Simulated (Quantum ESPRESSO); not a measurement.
# Mg2NCl under biaxial strain, [001] free, part 2 of 3

How do the gap, the valleys and the masses of Mg2NCl change in a film strained to its substrate, grown along [001]? The cell was relaxed beforehand at this level; its volume lies 0.3 % under that of the starting entry.

Quantum ESPRESSO 7.5; DFT PBE, scalar-relativistic, plane waves, SSSP efficiency pseudopotentials.

So far, gap (eV): step 4 (band edges, strain +0 %) 2.24; step 6 (strain -0.005) 2.25; step 8 (strain 0.005) 2.22.

**9. Cell, strain -1 %**

File relax.in:

```
&CONTROL
  calculation   = 'relax'
  prefix        = 'x'
  outdir        = './tmp'
  pseudo_dir    = './pseudo'
  tprnfor       = .true.
  tstress       = .true.
  forc_conv_thr = 1.5d-04
  etot_conv_thr = 1.0d-06
  nstep         = 40
/
&SYSTEM
  ibrav       = 0
  nat         = 4
  ntyp        = 3
  ecutwfc     = 60.0
  ecutrho     = 480.0
  occupations = 'smearing'
  smearing    = 'gaussian'
  degauss     = 0.001
/
&ELECTRONS
  conv_thr         = 1.0d-10
  mixing_beta      = 0.7
  electron_maxstep = 100
/
&IONS
/
ATOMIC_SPECIES
 Mg     24.3050  Mg.upf
 N      14.0070  N.upf
 Cl     35.4500  Cl.upf
CELL_PARAMETERS angstrom
     1.642428609    0.948256435    6.015859966
    -1.642428609    0.948256435    6.015859966
     0.000000000   -1.896513364    6.015859886
ATOMIC_POSITIONS crystal
 Mg     0.222613419   0.222613419   0.222613419
 Mg     0.777386581   0.777386581   0.777386581
 N      0.500000000   0.500000000   0.500000000
 Cl     1.000000000   0.000000000   0.000000000
K_POINTS automatic
 9 9 9 0 0 0
```

Run with:

```sh
$ OMP_NUM_THREADS=1 mpirun -n 4 pw.x -nk 4 -in relax.in > relax.out
```

Log:

```text
[banner, memory and clock lines left out]
Program PWSCF v.7.5

     file Mg.upf: wavefunction(s)  3S renormalized
     Message from routine setup:
     using ibrav=0 with symmetry is DISCOURAGED, use correct ibrav instead

     G-vector sticks info

     bravais-lattice index     =            0
     lattice parameter (alat)  =      11.9199  a.u.
     unit-cell volume          =     379.3656 (a.u.)^3
     number of atoms/cell      =            4
[...]
(criteria: energy <  1.0E-06 Ry, force <  1.5E-04 Ry/Bohr)

     End of BFGS Geometry Optimization

     Final energy             =    -121.0541791979 Ry

     File ./tmp/x.bfgs deleted, as requested
Begin final coordinates

ATOMIC_POSITIONS (crystal)
[...]
N                0.5000000000        0.5000000000        0.5000000000
Cl               1.0000000000        0.0000000000       -0.0000000000
End final coordinates

     XML data file, charge density, pseudopotentials, collected wavefunctions
[key lines of the parts left out:]
!    total energy              =    -121.05417920 Ry
the Fermi energy is     6.9760 ev
convergence has been achieved in   6 iterations
```

It took 2.8 min on 4 MPI ranks of Arm Neoverse V1, shared host; peak memory 0.22 GiB.

No atom moved by 0.005 Å in the relaxation.

With a free strain of +0.31 %, built into this cell, the stress on the free axis is gone.

**10. Band edges, strain -1 %**

File bands.in:

```
&CONTROL
  verbosity = 'high'
  calculation   = 'bands'
  prefix        = 'x'
  outdir        = './tmp'
  pseudo_dir    = './pseudo'
/
&SYSTEM
  nbnd = 18
  ibrav       = 0
  nat         = 4
  ntyp        = 3
  ecutwfc     = 60.0
  ecutrho     = 480.0
  occupations = 'smearing'
  smearing    = 'gaussian'
  degauss     = 0.001
/
&ELECTRONS
  diago_full_acc = .true.
  diago_thr_init = 1.0d-9
  conv_thr         = 1.0d-10
  mixing_beta      = 0.7
  electron_maxstep = 100
/
ATOMIC_SPECIES
 Mg     24.3050  Mg.upf
 N      14.0070  N.upf
 Cl     35.4500  Cl.upf
CELL_PARAMETERS angstrom
     1.642428609    0.948256435    6.015859966
    -1.642428609    0.948256435    6.015859966
     0.000000000   -1.896513364    6.015859886
ATOMIC_POSITIONS crystal
 Mg     0.222700691   0.222700691   0.222700691
 Mg     0.777299309   0.777299309   0.777299309
 N      0.500000000   0.500000000   0.500000000
 Cl     1.000000000   0.000000000   0.000000000
K_POINTS crystal
 106
   0.000000000  0.000000000  0.000000000 1
   0.002091205 -0.002091205  0.000000000 1
   0.001207358  0.001207358 -0.002414716 1
   0.007659631  0.007659631  0.007659631 1
   0.002332436 -0.000624975 -0.001707462 1
   0.000624975 -0.002332436  0.001707462 1
   0.006894882  0.003937472  0.005416177 1
  -0.003937472 -0.006894882 -0.005416177 1
      [... 98 more points cut here ...]
```

Run with:

```sh
$ OMP_NUM_THREADS=1 mpirun -n 4 pw.x -nk 4 -in bands.in > bands.out
```

Log:

```text
[banner, memory and clock lines left out]
Program PWSCF v.7.5

     file Mg.upf: wavefunction(s)  3S renormalized

     Atomic positions and unit cell read from directory:
     ./tmp/x.save/

     Message from routine setup:
     using ibrav=0 with symmetry is DISCOURAGED, use correct ibrav instead

     G-vector sticks info

     bravais-lattice index     =            0
     lattice parameter (alat)  =      11.9199  a.u.
     unit-cell volume          =     379.3656 (a.u.)^3
     number of atoms/cell      =            4
     number of atomic types    =            3
[...]
-10.6925  -6.9120  -0.4811   3.6123   3.6129   4.8147   5.9545   5.9554
[...]
17.8724  19.4145

          k =-0.0000 0.0080 0.0000 (  2993 PWs)   bands (ev):

[...]
17.8724  19.4144

          k =-0.0000-0.0000 0.0080 (  2993 PWs)   bands (ev):

[...]
17.8706  19.4142

     [... levels at further points cut ...]
          k = 0.0174-0.0174-0.0174 (  2994 PWs)   bands (ev):

   -10.6916  -6.9114  -0.4781   3.6063   3.6119   4.8095   5.9461   5.9543
     8.2238  11.4371  14.3255  14.7012  15.4060  15.4159  16.2592  16.2856
    17.9034  19.3932

     XML data file, pseudopotentials, collected wavefunctions
```

Wall time 1.7 min (4 MPI ranks); peak memory 0.2 GiB; 6.9 min of CPU time.

Principal masses from central differences at 0.008 and 0.03 1/Å; none where several bands meet, where no mass tensor could be fitted or where the gap at the point is too small for a parabola; 0.04 and 0.08 1/Å away from Γ, extrapolated to zero step, since the plane-wave count jumps with k. Band extrema:

| band | point | k1 | k2 | k3 | valleys in the zone | degeneracy | E - E_VBM (eV) | direct gap there (eV) | m1 (m_e) | m2 (m_e) | m3 (m_e) | DOS mass of one valley (m_e) | conductivity mass (m_e) | non-parabolicity (1/eV) |
| --- | --- | --- | --- | --- | --- | --- | --- | --- | --- | --- | --- | --- | --- | --- |
| conduction | Γ | 0 | 0 | 0 | 1 | 1 | 2.254 | 2.254 | 0.193 | 0.268 | 0.268 | 0.24 | 0.237 | - |
| valence | Γ | 0 | 0 | 0 | 1 | 2 | 0 | 2.254 | - | - | - | - | - | - |

The gap is 2.254 eV, +18 meV against the first member of the series.

**11. Cell, strain +1 %**

relax.in, as its differences from that of step 9:

```diff
@@ -33,5 +33,5 @@
 CELL_PARAMETERS angstrom
-     1.642428609    0.948256435    6.015859966
-    -1.642428609    0.948256435    6.015859966
-     0.000000000   -1.896513364    6.015859886
+     1.675608985    0.967413131    5.978597185
+    -1.675608985    0.967413131    5.978597185
+     0.000000000   -1.934826766    5.978597106
 ATOMIC_POSITIONS crystal
```

Run with:

```sh
$ OMP_NUM_THREADS=1 mpirun -n 4 pw.x -nk 4 -in relax.in > relax.out
```

Log:

```text
[banner, memory and clock lines left out]
Program PWSCF v.7.5

     file Mg.upf: wavefunction(s)  3S renormalized
     Message from routine setup:
     using ibrav=0 with symmetry is DISCOURAGED, use correct ibrav instead

     G-vector sticks info

     bravais-lattice index     =            0
     lattice parameter (alat)  =      11.8748  a.u.
     unit-cell volume          =     392.4026 (a.u.)^3
     number of atoms/cell      =            4
[...]
(criteria: energy <  1.0E-06 Ry, force <  1.5E-04 Ry/Bohr)

     End of BFGS Geometry Optimization

     Final energy             =    -121.0542831655 Ry

     File ./tmp/x.bfgs deleted, as requested
Begin final coordinates

ATOMIC_POSITIONS (crystal)
[...]
N                0.5000000000        0.5000000000        0.5000000000
Cl               1.0000000000       -0.0000000000        0.0000000000
End final coordinates

     XML data file, charge density, pseudopotentials, collected wavefunctions
[key lines of the parts left out:]
!    total energy              =    -121.05428317 Ry
the Fermi energy is     6.6108 ev
convergence has been achieved in   6 iterations
```

Elapsed: 2.7 min, on 4 MPI ranks; peak memory 0.22 GiB.

With a free strain of -0.31 %, built into this cell, the stress on the free axis is gone.

**12. Band edges, strain +1 %**

File bands.in:

```
&CONTROL
  verbosity = 'high'
  calculation   = 'bands'
  prefix        = 'x'
  outdir        = './tmp'
  pseudo_dir    = './pseudo'
/
&SYSTEM
  nbnd = 18
  ibrav       = 0
  nat         = 4
  ntyp        = 3
  ecutwfc     = 60.0
  ecutrho     = 480.0
  occupations = 'smearing'
  smearing    = 'gaussian'
  degauss     = 0.001
/
&ELECTRONS
  diago_full_acc = .true.
  diago_thr_init = 1.0d-9
  conv_thr         = 1.0d-10
  mixing_beta      = 0.7
  electron_maxstep = 100
/
ATOMIC_SPECIES
 Mg     24.3050  Mg.upf
 N      14.0070  N.upf
 Cl     35.4500  Cl.upf
CELL_PARAMETERS angstrom
     1.675608985    0.967413131    5.978597185
    -1.675608985    0.967413131    5.978597185
     0.000000000   -1.934826766    5.978597106
ATOMIC_POSITIONS crystal
 Mg     0.222533953   0.222533953   0.222533953
 Mg     0.777466047   0.777466047   0.777466047
 N      0.500000000   0.500000000   0.500000000
 Cl     1.000000000   0.000000000   0.000000000
K_POINTS crystal
 106
   0.000000000  0.000000000  0.000000000 1
   0.002133452 -0.002133452  0.000000000 1
   0.001231749  0.001231749 -0.002463498 1
   0.007612186  0.007612186  0.007612186 1
   0.002379556 -0.000637600 -0.001741956 1
   0.000637600 -0.002379556  0.001741956 1
   0.006891207  0.003874050  0.005382629 1
  -0.003874050 -0.006891207 -0.005382629 1
      [... 98 more points cut here ...]
```

Run with:

```sh
$ OMP_NUM_THREADS=1 mpirun -n 4 pw.x -nk 4 -in bands.in > bands.out
```

Log:

```text
[banner, memory and clock lines left out]
Program PWSCF v.7.5

     file Mg.upf: wavefunction(s)  3S renormalized

     Atomic positions and unit cell read from directory:
     ./tmp/x.save/

     Message from routine setup:
     using ibrav=0 with symmetry is DISCOURAGED, use correct ibrav instead

     G-vector sticks info

     bravais-lattice index     =            0
     lattice parameter (alat)  =      11.8748  a.u.
     unit-cell volume          =     392.4026 (a.u.)^3
     number of atoms/cell      =            4
     number of atomic types    =            3
[...]
-10.8521  -7.0920  -0.5808   3.1674   3.1679   4.6563   5.5415   5.5424
[...]
17.3222  18.7928

          k =-0.0000 0.0080 0.0000 (  3095 PWs)   bands (ev):

[...]
17.3222  18.7928

          k = 0.0000-0.0000 0.0080 (  3093 PWs)   bands (ev):

[...]
17.3210  18.7925

     [... levels at further points cut ...]
          k = 0.0173-0.0173-0.0173 (  3093 PWs)   bands (ev):

   -10.8512  -7.0915  -0.5778   3.1617   3.1670   4.6510   5.5328   5.5413
     7.7626  10.7943  13.8670  14.4742  14.8059  14.8140  15.6124  15.6343
    17.3505  18.7685

     XML data file, pseudopotentials, collected wavefunctions
```

It took 1.8 min on 4 MPI ranks; peak memory 0.2 GiB; 7.1 min of CPU time.

Principal masses from central differences at 0.008 and 0.03 1/Å; none where several bands meet, where no mass tensor could be fitted or where the gap at the point is too small for a parabola; 0.04 and 0.08 1/Å away from Γ, extrapolated to zero step, since the plane-wave count jumps with k. Band extrema:

| band | point | k1 | k2 | k3 | valleys in the zone | degeneracy | E - E_VBM (eV) | direct gap there (eV) | m1 (m_e) | m2 (m_e) | m3 (m_e) | DOS mass of one valley (m_e) | conductivity mass (m_e) | non-parabolicity (1/eV) |
| --- | --- | --- | --- | --- | --- | --- | --- | --- | --- | --- | --- | --- | --- | --- |
| conduction | Γ | 0 | 0 | 0 | 1 | 1 | 2.205 | 2.205 | 0.199 | 0.247 | 0.247 | 0.23 | 0.229 | - |
| valence | Γ | 0 | 0 | 0 | 1 | 2 | 0 | 2.205 | - | - | - | - | - | - |

The gap is 2.205 eV, -31 meV against the first member of the series.

**13. Cell, strain -1.5 %**

relax.in, as its differences from that of step 11:

```diff
@@ -33,5 +33,5 @@
 CELL_PARAMETERS angstrom
-     1.675608985    0.967413131    5.978597185
-    -1.675608985    0.967413131    5.978597185
-     0.000000000   -1.934826766    5.978597106
+     1.634133515    0.943467261    6.025175661
+    -1.634133515    0.943467261    6.025175661
+     0.000000000   -1.886935014    6.025175581
 ATOMIC_POSITIONS crystal
```

Run with:

```sh
$ OMP_NUM_THREADS=1 mpirun -n 4 pw.x -nk 4 -in relax.in > relax.out
```

Log:

```text
[banner, memory and clock lines left out]
Program PWSCF v.7.5

     file Mg.upf: wavefunction(s)  3S renormalized
     Message from routine setup:
     using ibrav=0 with symmetry is DISCOURAGED, use correct ibrav instead

     G-vector sticks info

     bravais-lattice index     =            0
     lattice parameter (alat)  =      11.9312  a.u.
     unit-cell volume          =     376.1248 (a.u.)^3
     number of atoms/cell      =            4
[...]
(criteria: energy <  1.0E-06 Ry, force <  1.5E-04 Ry/Bohr)

     End of BFGS Geometry Optimization

     Final energy             =    -121.0533306065 Ry

     File ./tmp/x.bfgs deleted, as requested
Begin final coordinates

ATOMIC_POSITIONS (crystal)
[...]
N                0.5000000000        0.5000000000        0.5000000000
Cl               1.0000000000        0.0000000000       -0.0000000000
End final coordinates

     XML data file, charge density, pseudopotentials, collected wavefunctions
[key lines of the parts left out:]
!    total energy              =    -121.05333061 Ry
the Fermi energy is     7.0882 ev
convergence has been achieved in   6 iterations
```

Run time: 2.8 min. Hardware: 4 MPI ranks; peak memory 0.22 GiB; 11 min of CPU time.

With a free strain of +0.47 %, built into this cell, the stress on the free axis is gone.

**14. Band edges, strain -1.5 %**

File bands.in:

```
&CONTROL
  verbosity = 'high'
  calculation   = 'bands'
  prefix        = 'x'
  outdir        = './tmp'
  pseudo_dir    = './pseudo'
/
&SYSTEM
  nbnd = 18
  ibrav       = 0
  nat         = 4
  ntyp        = 3
  ecutwfc     = 60.0
  ecutrho     = 480.0
  occupations = 'smearing'
  smearing    = 'gaussian'
  degauss     = 0.001
/
&ELECTRONS
  diago_full_acc = .true.
  diago_thr_init = 1.0d-9
  conv_thr         = 1.0d-10
  mixing_beta      = 0.7
  electron_maxstep = 100
/
ATOMIC_SPECIES
 Mg     24.3050  Mg.upf
 N      14.0070  N.upf
 Cl     35.4500  Cl.upf
CELL_PARAMETERS angstrom
     1.634133515    0.943467261    6.025175661
    -1.634133515    0.943467261    6.025175661
     0.000000000   -1.886935014    6.025175581
ATOMIC_POSITIONS crystal
 Mg     0.222746675   0.222746675   0.222746675
 Mg     0.777253325   0.777253325   0.777253325
 N      0.500000000   0.500000000   0.500000000
 Cl     1.000000000   0.000000000   0.000000000
K_POINTS crystal
 106
   0.000000000  0.000000000  0.000000000 1
   0.002080643 -0.002080643  0.000000000 1
   0.001201260  0.001201260 -0.002402520 1
   0.007671492  0.007671492  0.007671492 1
   0.002320656 -0.000621818 -0.001698838 1
   0.000621818 -0.002320656  0.001698838 1
   0.006895801  0.003953327  0.005424564 1
  -0.003953327 -0.006895801 -0.005424564 1
      [... 98 more points cut here ...]
```

Run with:

```sh
$ OMP_NUM_THREADS=1 mpirun -n 4 pw.x -nk 4 -in bands.in > bands.out
```

Log:

```text
[banner, memory and clock lines left out]
Program PWSCF v.7.5

     file Mg.upf: wavefunction(s)  3S renormalized

     Atomic positions and unit cell read from directory:
     ./tmp/x.save/

     Message from routine setup:
     using ibrav=0 with symmetry is DISCOURAGED, use correct ibrav instead

     G-vector sticks info

     bravais-lattice index     =            0
     lattice parameter (alat)  =      11.9312  a.u.
     unit-cell volume          =     376.1248 (a.u.)^3
     number of atoms/cell      =            4
     number of atomic types    =            3
[...]
-10.6521  -6.8642  -0.4552   3.7293   3.7299   4.8556   6.0639   6.0648
[...]
18.0147  19.5802

          k =-0.0000 0.0080 0.0000 (  2981 PWs)   bands (ev):

[...]
18.0147  19.5803

          k =-0.0000-0.0000 0.0080 (  2981 PWs)   bands (ev):

[...]
18.0128  19.5795

     [... levels at further points cut ...]
          k = 0.0174-0.0174-0.0174 (  2978 PWs)   bands (ev):

   -10.6511  -6.8637  -0.4521   3.7232   3.7289   4.8504   6.0555   6.0636
     8.3364  11.6053  14.4416  14.7708  15.5555  15.5657  16.4298  16.4575
    18.0466  19.5592

     XML data file, pseudopotentials, collected wavefunctions
```

It took 1.7 min on 4 MPI ranks; peak memory 0.2 GiB; 6.9 min of CPU time.

Principal masses from central differences at 0.008 and 0.03 1/Å; none where several bands meet, where no mass tensor could be fitted or where the gap at the point is too small for a parabola; 0.04 and 0.08 1/Å away from Γ, extrapolated to zero step, since the plane-wave count jumps with k. Band extrema:

| band | point | k1 | k2 | k3 | valleys in the zone | degeneracy | E - E_VBM (eV) | direct gap there (eV) | m1 (m_e) | m2 (m_e) | m3 (m_e) | DOS mass of one valley (m_e) | conductivity mass (m_e) | non-parabolicity (1/eV) |
| --- | --- | --- | --- | --- | --- | --- | --- | --- | --- | --- | --- | --- | --- | --- |
| conduction | Γ | 0 | 0 | 0 | 1 | 1 | 2.257 | 2.257 | 0.191 | 0.273 | 0.273 | 0.243 | 0.239 | - |
| valence | Γ | 0 | 0 | 0 | 1 | 2 | 0 | 2.257 | - | - | - | - | - | - |

The gap is 2.257 eV, +21 meV against the first member of the series.

**15. Cell, strain +1.5 %**

relax.in, as its differences from that of step 13:

```diff
@@ -33,5 +33,5 @@
 CELL_PARAMETERS angstrom
-     1.634133515    0.943467261    6.025175661
-    -1.634133515    0.943467261    6.025175661
-     0.000000000   -1.886935014    6.025175581
+     1.683904079    0.972202304    5.969281490
+    -1.683904079    0.972202304    5.969281490
+     0.000000000   -1.944405116    5.969281411
 ATOMIC_POSITIONS crystal
```

Run with:

```sh
$ OMP_NUM_THREADS=1 mpirun -n 4 pw.x -nk 4 -in relax.in > relax.out
```

Log:

```text
[banner, memory and clock lines left out]
Program PWSCF v.7.5

     file Mg.upf: wavefunction(s)  3S renormalized
     Message from routine setup:
     using ibrav=0 with symmetry is DISCOURAGED, use correct ibrav instead

     G-vector sticks info

     bravais-lattice index     =            0
     lattice parameter (alat)  =      11.8637  a.u.
     unit-cell volume          =     395.6799 (a.u.)^3
     number of atoms/cell      =            4
[...]
(criteria: energy <  1.0E-06 Ry, force <  1.5E-04 Ry/Bohr)

     End of BFGS Geometry Optimization

     Final energy             =    -121.0535458535 Ry

     File ./tmp/x.bfgs deleted, as requested
Begin final coordinates

ATOMIC_POSITIONS (crystal)
[...]
N                0.5000000000        0.5000000000        0.5000000000
Cl               1.0000000000        0.0000000000       -0.0000000000
End final coordinates

     XML data file, charge density, pseudopotentials, collected wavefunctions
[key lines of the parts left out:]
!    total energy              =    -121.05354585 Ry
the Fermi energy is     6.5677 ev
convergence has been achieved in   6 iterations
```

Elapsed: 2.8 min, on 4 MPI ranks; peak memory 0.22 GiB; 11 min of CPU time.

With a free strain of -0.47 %, built into this cell, the stress on the free axis is gone.

(Continued in part 3 of 3.)

[Launcher and loader lines and one remark on files are left out of these logs.]

[Logs are printed without paths, hosts, clocks, repeated set-up lines and the standing remarks that a program may print on its own settings, such as how far it seeks lower states.]

[Hosts, paths, dates, database ids (printed as entryN), source tags and the programs' standing remarks are cut or masked in the printed files.]
